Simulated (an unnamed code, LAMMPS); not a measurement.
## Liquid propylene carbonate at 300 K (117 atoms) in motion

How do the atoms of liquid propylene carbonate at 300 K (117 atoms) move, and what local order do they keep?

Method: Kohn-Sham DFT, PBE+D4, PAW (set soft_2), plane waves, in the unnamed code.

## 1. Starting point

The cell holds 117 atoms: 36 C, 27 O and 54 H. Cell: a = 10.830 Å, b = 10.830 Å, c = 10.830 Å, α = 90.0°, β = 90.0°, γ = 90.0°. 9 propylene carbonate placed at random, at 1.2 g/cm³; overlaps pushed apart, then 10 ps at 400 K with MMFF94 bonds, angles, torsions, charges and radii (Halgren, J. Comput. Chem. 17, 490 (1996)) in harmonic and 12-6 forms. Snapshot after 20 ps at 300 K and fixed volume.

Limits known from the start: The network of contacts between molecules at the start is that of the classical potential that made the cell. The density was typed from a rule of thumb and may lie off the real one at this temperature. Only the Γ point is sampled, in a cell whose shortest periodic width is 11 Å.

## 2. The classical run that made the cell

A classical potential makes the cell.

This step: classical MD, MMFF94 bonds, angles, torsions, charges and radii (Halgren, J. Comput. Chem. 17, 490 (1996)) in harmonic and 12-6 forms (LAMMPS 22 Jul 2025 - Update 4).

Input file in.lmp:

```
# liquid propylene carbonate
units real
atom_style full
boundary p p p
bond_style harmonic
angle_style harmonic
dihedral_style opls
improper_style harmonic
special_bonds lj 0 0 0.5 coul 0 0 0.75
read_data data.lmp
neigh_modify delay 0 every 1 check yes one 4000
comm_modify cutoff 12.0
timestep 0.5
thermo_style custom step time temp pe press density
thermo_modify norm yes
# push overlapping molecules apart
pair_style soft 2.6
pair_coeff * * 0.0
variable a equal ramp(1,60)
fix ad all adapt 1 pair soft a * * v_a
velocity all create 400 321667 mom yes dist gaussian
fix lim all nve/limit 0.03
fix lan all langevin 400 400 50 321668 zero yes
thermo 1000
run 3000 post no
unfix ad
pair_style lj/cut/coul/long 9.0
pair_modify mix arithmetic tail yes
pair_coeff 1 1 0.0678 3.3680   # C
pair_coeff 2 2 0.0763 3.0430   # O
pair_coeff 3 3 0.0678 3.4070   # C
pair_coeff 4 4 0.0763 2.9870   # O
pair_coeff 5 5 0.0216 2.5400   # H
kspace_style pppm 1.0e-4
# [... 17 lines left out ...]
compute msd all msd com yes
thermo 5000
fix md all nvt temp 300 300 100
run 20000 post no
print "== T300: mean square displacement over the hold $(c_msd[4]:%.2f) A^2"
unfix md
uncompute msd
write_dump all custom T300.dump id type xs ys zs modify sort id
```

Launch:

```sh
> lmp -in in.lmp -log none -nocite
```

Numbers of over 12 decimals in the logs are rounded to 6 here.

Output:

```text
LAMMPS (22 Jul 2025 - Update 4)
Reading data file ...
  orthogonal box = (0 0 0) to (10.83035 10.83035 10.83035)
  117 atoms
  orthogonal box = (0 0 0) to (10.83035 10.83035 10.83035)
  117 bonds
  207 angles
  252 dihedrals
  9 impropers
   Step          Time           Temp          PotEng         Press         Density
         0   0              400            0.6569439      3019.3342      1.2010001
      1000   500            348.99199      1.6175004      14519.629      1.2010001
      2000   1000           424.39708      1.7046989      11976.148      1.2010001
      3000   1500           425.78097      1.6615654      16766.246      1.2010001
3000 steps with 117 atoms
PPPM initialization ...
  G vector (1/distance) = 0.28966369
  grid = 6 6 6
  estimated relative force accuracy = 3.9556761e-05
   Step          Time           Temp          PotEng         Press         Density
      3000   1500           425.78097     -0.74756929    -1278.3354      1.2010001
      3100   1550           425.78097     -2.0413503      6144.0051      1.2010001
      3200   1600           425.78097     -2.1532284      5926.2801      1.2010001
      3300   1650           425.78097     -2.1859787      5048.6007      1.2010001
300 steps with 117 atoms
[... 2 lines left out ...]
  Energy initial, next-to-last, final =
    -0.747569286482503   -2.1858586034904  -2.18597869470582
  Force two-norm initial, final = 434.2531 6.1287697
  Iterations, force evaluations = 300 600
   Step          Time           Temp          PotEng         Press         Density
         0   0              400           -2.1859787      4727.8283      1.2010001
      1000   500            409.05186     -1.0426841      18749.23       1.2010001
      2000   1000           379.95222     -1.1483439      7162.0238      1.2010001
2000 steps with 117 atoms
   Step          Time           Temp          PotEng         Press         Density
      2000   1000           379.95222     -1.1483439      7162.0238      1.2010001
[... 5 lines left out ...]
10000 steps with 117 atoms
   Step          Time           Temp          PotEng         Press         Density
[... 4 lines left out ...]
5000 steps with 117 atoms
   Step          Time           Temp          PotEng         Press         Density
[... 2 lines left out ...]
     25000   24000          314.19443     -1.5312762      5997.778       1.2010001
     30000   29000          312.56288     -1.5937503     -3604.6738      1.2010001
     35000   34000          273.81821     -1.4500376      1714.8143      1.2010001
     37000   36000          262.06505     -1.595907      -4186.4238      1.2010001
20000 steps with 117 atoms
== T300: mean square displacement over the hold 5.98 A^2
```

The input also reads data.lmp (atoms, bonds and types; not printed here).

## 3. Single point at the start

A single point comes first, to see the forces before anything moves.

Input file input.yaml:

```yaml
crystal:
  lattice:
    - [10.83035, 0.0, 0.0]
    - [0.0, 10.83035, 0.0]
    - [0.0, 0.0, 10.83035]
  atoms:
    - { symbol: C, position: [0.90804, 0.52597, 0.71766] }
    - { symbol: C, position: [0.95888, 0.3969, 0.69906] }
    - { symbol: C, position: [0.87672, 0.3138, 0.62648] }
    - { symbol: O, position: [0.90672, 0.34418, 0.50218] }
    - { symbol: C, position: [0.02608, 0.38839, 0.50591] }
    - { symbol: O, position: [0.08332, 0.40018, 0.41079] }
    - { symbol: O, position: [0.06768, 0.40366, 0.62301] }
    - { symbol: H, position: [0.8242, 0.52433, 0.76994] }
    - { symbol: H, position: [0.88559, 0.56971, 0.62965] }
    - { symbol: H, position: [0.974, 0.5878, 0.76243] }
    - { symbol: H, position: [0.97929, 0.35746, 0.79316] }
    - { symbol: H, position: [0.89079, 0.22056, 0.6463] }
    - { symbol: H, position: [0.77341, 0.3243, 0.62684] }
    - { symbol: C, position: [0.81203, 0.95198, 0.54314] }
    - { symbol: C, position: [0.76428, 0.86023, 0.63346] }
    - { symbol: C, position: [0.68181, 0.91786, 0.7241] }
    - { symbol: O, position: [0.56631, 0.91598, 0.66227] }
    - { symbol: C, position: [0.57829, 0.82611, 0.56792] }
    - { symbol: O, position: [0.49756, 0.79784, 0.49746] }
    - { symbol: O, position: [0.69223, 0.77773, 0.56995] }
    - { symbol: H, position: [0.86637, 0.02507, 0.58728] }
    - { symbol: H, position: [0.7356, 0.00223, 0.49778] }
    - { symbol: H, position: [0.85636, 0.91095, 0.46853] }
    - { symbol: H, position: [0.84213, 0.81652, 0.68751] }
    - { symbol: H, position: [0.67408, 0.86843, 0.80902] }
    - { symbol: H, position: [0.71496, 0.0117, 0.7409] }
    - { symbol: C, position: [0.79348, 0.5796, 0.32703] }
    - { symbol: C, position: [0.69572, 0.58387, 0.22857] }
    - { symbol: C, position: [0.62023, 0.70088, 0.21675] }
    - { symbol: O, position: [0.59973, 0.70977, 0.08465] }
    - { symbol: C, position: [0.70539, 0.66867, 0.03728] }
    - { symbol: O, position: [0.74578, 0.68589, 0.93349] }
    - { symbol: O, position: [0.76897, 0.60209, 0.11908] }
    - { symbol: H, position: [0.87239, 0.52566, 0.28905] }
    - { symbol: H, position: [0.7587, 0.53119, 0.40771] }
    - { symbol: H, position: [0.82446, 0.67292, 0.35005] }
    - { symbol: H, position: [0.63895, 0.49474, 0.22142] }
    - { symbol: H, position: [0.53584, 0.68647, 0.26842] }
    - { symbol: H, position: [0.66646, 0.78863, 0.24678] }
    - { symbol: C, position: [0.32989, 0.81798, 0.9633] }
    - { symbol: C, position: [0.20308, 0.88398, 0.96793] }
    - { symbol: C, position: [0.20605, 0.01737, 0.99902] }
    - { symbol: O, position: [0.08692, 0.05097, 0.96187] }
    - { symbol: C, position: [0.06581, 0.98148, 0.8569] }
    - { symbol: O, position: [0.97826, 0.01009, 0.78983] }
    - { symbol: O, position: [0.14517, 0.88815, 0.84633] }
    - { symbol: H, position: [0.32551, 0.72452, 0.00557] }
    - { symbol: H, position: [0.39997, 0.87449, 0.0093] }
    - { symbol: H, position: [0.35636, 0.79357, 0.86825] }
    - { symbol: H, position: [0.14976, 0.8384, 0.03858] }
    - { symbol: H, position: [0.2252, 0.02788, 0.09359] }
    - { symbol: H, position: [0.27504, 0.06791, 0.93873] }
    - { symbol: C, position: [0.12373, 0.7347, 0.51823] }
    - { symbol: C, position: [0.1593, 0.7901, 0.3949] }
    - { symbol: C, position: [0.17806, 0.68547, 0.30162] }
    - { symbol: O, position: [0.06167, 0.67242, 0.2465] }
    - { symbol: C, position: [0.01274, 0.78885, 0.25553] }
    - { symbol: O, position: [0.92393, 0.8254, 0.19691] }
    - { symbol: O, position: [0.05906, 0.85864, 0.34542] }
    - { symbol: H, position: [0.12859, 0.80239, 0.58965] }
    - { symbol: H, position: [0.1853, 0.65504, 0.53889] }
    - { symbol: H, position: [0.0246, 0.70563, 0.52237] }
    - { symbol: H, position: [0.23994, 0.85091, 0.40638] }
    - { symbol: H, position: [0.23328, 0.7233, 0.23035] }
    - { symbol: H, position: [0.21745, 0.59257, 0.33402] }
    - { symbol: C, position: [0.74796, 0.18493, 0.25161] }
    - { symbol: C, position: [0.81771, 0.10808, 0.15881] }
    - { symbol: C, position: [0.72335, 0.02724, 0.09604] }
    - { symbol: O, position: [0.68547, 0.09301, 0.98941] }
    - { symbol: C, position: [0.76778, 0.18338, 0.97246] }
    - { symbol: O, position: [0.76796, 0.25517, 0.88599] }
    - { symbol: O, position: [0.86276, 0.18014, 0.05983] }
    - { symbol: H, position: [0.82031, 0.24514, 0.2891] }
    - { symbol: H, position: [0.70731, 0.12943, 0.32689] }
    - { symbol: H, position: [0.66965, 0.23935, 0.2023] }
    - { symbol: H, position: [0.8935, 0.06849, 0.20735] }
    - { symbol: H, position: [0.77042, 0.95149, 0.05258] }
    - { symbol: H, position: [0.64294, 0.98591, 0.13703] }
    [... 33 atom lines left out ...]
    - { symbol: H, position: [0.10045, 0.62364, 0.03404] }
    - { symbol: H, position: [0.01178, 0.50411, 0.95639] }
    - { symbol: H, position: [0.17187, 0.5249, 0.9232] }
    - { symbol: H, position: [0.0827, 0.46034, 0.18629] }
    - { symbol: H, position: [0.14219, 0.2526, 0.14968] }
    - { symbol: H, position: [0.09683, 0.28378, 0.99648] }
kpoints:
  mp_grid: { grid: [1, 1, 1] }
hamiltonian:
  xc: pbe
  dispersion: d4
scf:
  occupations: { method: gaussian, width: 0.05 }
output:
  forces: true
```

Launch:

```sh
> dft run input.yaml --threads 4 --pin off --max-ram 8192MiB --backend cpu --events-out ev --progress --plain --runs-dir out
```

Output:

```text
Engine: dft, aarch64-unknown-linux-gnu
Pseudopotentials: kind: paw
Pseudopotential: C, paw, valence charge 4, recommended cutoff 420 eV (normal), C.paw
Pseudopotential: O, paw, valence charge 6, recommended cutoff 420 eV (normal), O.paw
Pseudopotential: H, paw, valence charge 1, recommended cutoff 420 eV (normal), H.paw
[... 5 lines on functional and potentials left out ...]
Crystal: 117 atoms, lattice volume = 1270.362 Å³
Basis set: ecut = 420 eV, 24837 PW (Γ), exchange–correlation on 150×150×150 points (8 copies of the dense FFT grid, shifted against one another)
Bands: 297, of which v1, the nominal top of the filled ones, is band 180 counted from 1 (179 counted from 0)
Symmetry: 1 space group operations
Space group: P1 (ITA 1), of the structure as read, at distance tolerance 1.1e-4 Å
k-points: 1
[... 7 lines on functional and potentials left out ...]
Initial density: superposition of atomic densities (neutral atoms: chi_scale 0, normalization atom), corrected by the library's trained network
Initial wavefunctions: pseudopotential atomic-orbital guess
Functional: x = pbe(κ = 0.804, μ = 0.219515), c = pbe(β = 0.066725)
SCF iter   1: F=—  HF=-25205.508702 eV  |F-HF|=—  |Δ(HF+E_count)|=         —  Δρ=5.57e-3  dr2=3.66e-1  ethr=1.77e-3  ⟨swp⟩=6.0  Hψ=1346  notcnv=0  defer=19
preconditioner: auto → Resta (q_TF=auto, 2.211 Å⁻¹)  ε∞=2.4  [insulator: Δε(μ)=5.071 eV  Ē_g=16.876 eV  σ=0.050 eV  W_gap=1.00  n_scr=250 (ndim 8)  ℏωp=19.8 eV  f_vac=0.269  D(μ)=0.00/eV (n_scr^D=0)  ε∞_Penn≈2.4]
SCF iter   2: F=—  HF=-25205.456161 eV  |F-HF|=—  |Δ(HF+E_count)|=   5.25e-2  Δρ=3.03e-3  dr2=7.84e-2  ethr=1.02e-4  ⟨swp⟩=2.0  Hψ=429  notcnv=0  defer=108
SCF iter   3: F=—  HF=-25205.456034 eV  |F-HF|=—  |Δ(HF+E_count)|=   1.27e-4  Δρ=1.40e-3  dr2=2.56e-2  ethr=2.18e-5  ⟨swp⟩=2.0  Hψ=360  notcnv=0  defer=19
automatic band count: iteration 3 solves 208 bands in place of 297: the levels show a gap, and the empty bands left out lie too high to hold charge; the band table lists the bands solved (type scf.n_extra_bands for more)
SCF iter   4: F=—  HF=-25205.455231 eV  |F-HF|=—  |Δ(HF+E_count)|=   8.03e-4  Δρ=3.92e-4  dr2=2.39e-3  ethr=7.10e-6  ⟨swp⟩=2.0  Hψ=357  notcnv=0  defer=19
SCF iter   5: F=—  HF=-25205.455117 eV  |F-HF|=—  |Δ(HF+E_count)|=   1.14e-4  Δρ=1.76e-4  dr2=4.57e-4  ethr=6.64e-7  ⟨swp⟩=2.0  Hψ=349  notcnv=0  defer=19
SCF iter   6: F=—  HF=-25205.455076 eV  |F-HF|=—  |Δ(HF+E_count)|=   4.11e-5  Δρ=1.08e-4  dr2=1.35e-4  ethr=1.27e-7  ⟨swp⟩=2.0  Hψ=367  notcnv=0  defer=19
SCF iter   7: F=—  HF=-25205.455054 eV  |F-HF|=—  |Δ(HF+E_count)|=   2.17e-5  Δρ=2.89e-5  dr2=8.67e-6  ethr=3.75e-8  ⟨swp⟩=2.0  Hψ=367  notcnv=0  defer=19
SCF iter   8: F=—  HF=-25205.453522 eV  |F-HF|=—  |Δ(HF+E_count)|=   1.53e-3  Δρ=1.53e-5  dr2=2.52e-6  ethr=2.41e-9  ⟨swp⟩=2.0  Hψ=381  notcnv=0  defer=19
SCF iter   9: F=—  HF=-25205.453521 eV  |F-HF|=—  |Δ(HF+E_count)|=   3.11e-7  Δρ=4.46e-6  dr2=2.17e-7  ethr=6.99e-10  ⟨swp⟩=2.0  Hψ=362  notcnv=0  defer=19
SCF iter  10: F=-25205.453521 eV  HF=-25205.453521 eV  |F-HF|=2.12e-9  |Δ(HF+E_count)|=   6.05e-8  Δρ=1.74e-6  dr2=3.48e-8  ethr=2.78e-11  ⟨swp⟩=4.0  Hψ=725  notcnv=0
SCF 1 converged in 10 iterations: F = -25205.453521 eV  dr2 = 3.48e-8
  greatest PAW one-centre occupation: 0.878 electrons in one spin orbital (limit 2), on the O atom at site 18 (counted from 0), in its partial waves of l = 0
SCF converged after 10 iterations
Free energy (F): -25205.453521 eV
Harris-Foulkes:  -25205.453521 eV  (|F-HF|=2.12e-9)
Internal energy: -25205.453521 eV  (E = F + TS)
E sigma→0 (E₀):  -25205.453521 eV
Fermi energy:    1.431916 eV
--- Per-component energies (eV) ---
  E_band       = -3087.307741
  E_kinetic    = 8771.562605
  E_local      = -30678.355776  (includes V_loc(G=0)·N_el)
  E_nonlocal   = 2369.347810
  E_hartree    = 11495.698158
  E_xc         = -4192.130614
  E_vxc        = -5288.120252  (∫ρ·V_xc dr)
  E_paw        = -7879.374442  (= ΣΔE_a)
  E_vpaw       = -1253.126726  (= ΣTr[D̂ρ^β])
  E_aug_tail   = -0.007377  (compensation charges beyond the density's cutoff)
  E_ewald      = -5086.445223
  E_disp       = -5.748661  (pairwise vdW)
  E_smearing   = -0.000000  (= −TS)
  E_closure    = -0.000000  (closes the sum)
  Σ components = -25205.453521   (vs F -25205.453521, Δ=0.00e0)
--- Forces (eV/Å), atoms counted from 1 ---
  atom   1  C      0.48816246     0.30305773    -0.58210973
  atom   2  C     -0.71023587     0.70733727     2.35320979
  atom   3  C     -2.66581031     0.96077390    -0.56028340
  atom   4  O      1.44776259     0.22679105    -0.10953952
  atom   5  C     -0.35535879    -1.04386948    -1.25320693
  atom   6  O      0.53098443     0.52086188     0.34602391
  atom   7  O      0.09173661    -0.08719565    -0.70569961
  atom   8  H     -0.54324672    -0.04185360     0.63488411
  atom   9  H     -0.10462552    -0.03856473    -0.33575160
  atom  10  H      0.11868544    -0.08683071     0.21277148
  atom  11  H      0.22379281     0.08062051    -0.99962227
  atom  12  H      0.75664444    -2.04319674     0.18557821
  atom  13  H      0.89754893     0.45131348     0.78757841
  atom  14  C     -0.79795696     2.04555664     0.36172309
[...]
atom 116  H     -0.36011478    -1.25955846     1.27991580
  atom 117  H      0.05267653    -0.24040202    -0.26333393
  max |Σ_I F_I| component: 1.51e-4 eV/Å
```

It took 8.7 s on 4 threads of Arm Neoverse V2, shared host; peak memory 1.3 GiB; 33 s of CPU time.

Numbers from this run:

| Item | Value |
| --- | --- |
| free energy | -25205.4535 eV |
| free energy per atom | -215.4312 eV/atom |
| SCF cycles | 10 |
| r.m.s. force component | 0.9687 eV/Å |
| longest force | 3.996 eV/Å |
| Fermi energy | 1.432 eV |

The r.m.s. force component of 0.97 eV/Å sets the starting point.

Length of the force by element:

```tsv
element	coordination	atoms	mean length of the force (eV/Å)	spread	least	most
C	all	36	2.18	0.907	0.619	4.00
H	all	54	0.969	0.545	0.140	2.67
O	all	27	1.39	0.609	0.285	2.56
```

(Continued in part 2 of 3.)

[Logs are printed without paths, hosts, clocks, repeated set-up lines and the standing remarks that a program may print on its own settings, such as how far it seeks lower states.]

[Hosts, paths, dates, database ids (printed as entryN), source tags and the programs' standing remarks are cut or masked in the printed files.]

[The MMFF94 radii named for the starting cell were scaled by 0.96; in molecules described by MMFF94, hydrogen bound to N, O or S took a small fixed 12-6 site in their place.]
